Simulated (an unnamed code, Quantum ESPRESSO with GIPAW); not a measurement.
# C_Q, η_Q and the second-order shift of 23Na in NaHF2

A plane-wave PAW calculation (PBEsol, the unnamed code) gives this electric field gradient, in 10²¹ V/m² and Cartesian axes, at one Na site of NaHF2 (atom 1; NaF6; site symmetry 2):

```
     -0.2583        0.0000       -0.0065
      0.0000        0.5166        0.0000
     -0.0065        0.0000       -0.2583
```

23Na has spin 3/2, Q = 0.104 barn and |γ|/2π = 11.2688 MHz/T. The cell is the C2 form of a database entry, atoms relaxed, static and at 0 K. 

**Task.** Find C_Q, η_Q and ν_Q, and the shift and width of the central transition under fast MAS at 16.4 T and 18.8 T.

1. The tensor is symmetric and traceless. Its eigenvalues, ordered by size, are V_xx = -0.2518, V_yy = -0.2648 and V_zz = 0.5166.

2. η_Q = (V_xx − V_yy)/V_zz = 0.025.

3. C_Q = eQV_zz/h. One unit of 10²¹ V/m² with one barn gives 24.18 MHz, so C_Q = 24.18 × 0.104 × 0.5166 = 1.299 MHz. A spectrum shows its size, not its sign.

4. ν_Q = 3C_Q/[2I(2I−1)] = 0.650 MHz in size, and P_Q = |C_Q|√(1 + η²/3) = 1.299 MHz.

5. The resonances lie at ν0 = 184.81 and 211.85 MHz, so ν_Q/ν0 is 0.004 at most and second order holds. The centre of gravity moves by δ_Q = −(3/40)(P_Q/ν0)² F × 10⁶ ppm, with F = [I(I+1) − 3/4]/[I²(2I−1)²] = 0.3333: -1.24 ppm at 16.4 T and -0.940 ppm at 18.8 T.

6. Summing the second-order term over orientations gives a full width of 2.67 ppm (0.49 kHz) and 2.03 ppm (0.43 kHz). In ppm both fall as 1/B²: (16.4/18.8)² = 0.761. The spinning rate must pass the static width for this shape to show cleanly.

Measured cost: 0.55 s on 4 threads of Intel Xeon Platinum 8559C (Emerald Rapids), shared host (unnamed code, SCF and fields at the nuclei, PBEsol, NaHF2, 4 atoms, k-mesh 5×5×6, cutoff 420 eV).

[Banner, clock, file and message-heading lines were taken out of the pw.x and gipaw.x logs.]

[Logs are printed without paths, hosts, clocks, repeated set-up lines and the standing remarks that a program may print on its own settings, such as how far it seeks lower states.]

[Hosts, paths, dates, database ids (printed as entryN), source tags and the programs' standing remarks are cut or masked in the printed files.]

[This study's Quantum ESPRESSO runs used a patched development version (8.0dev).]
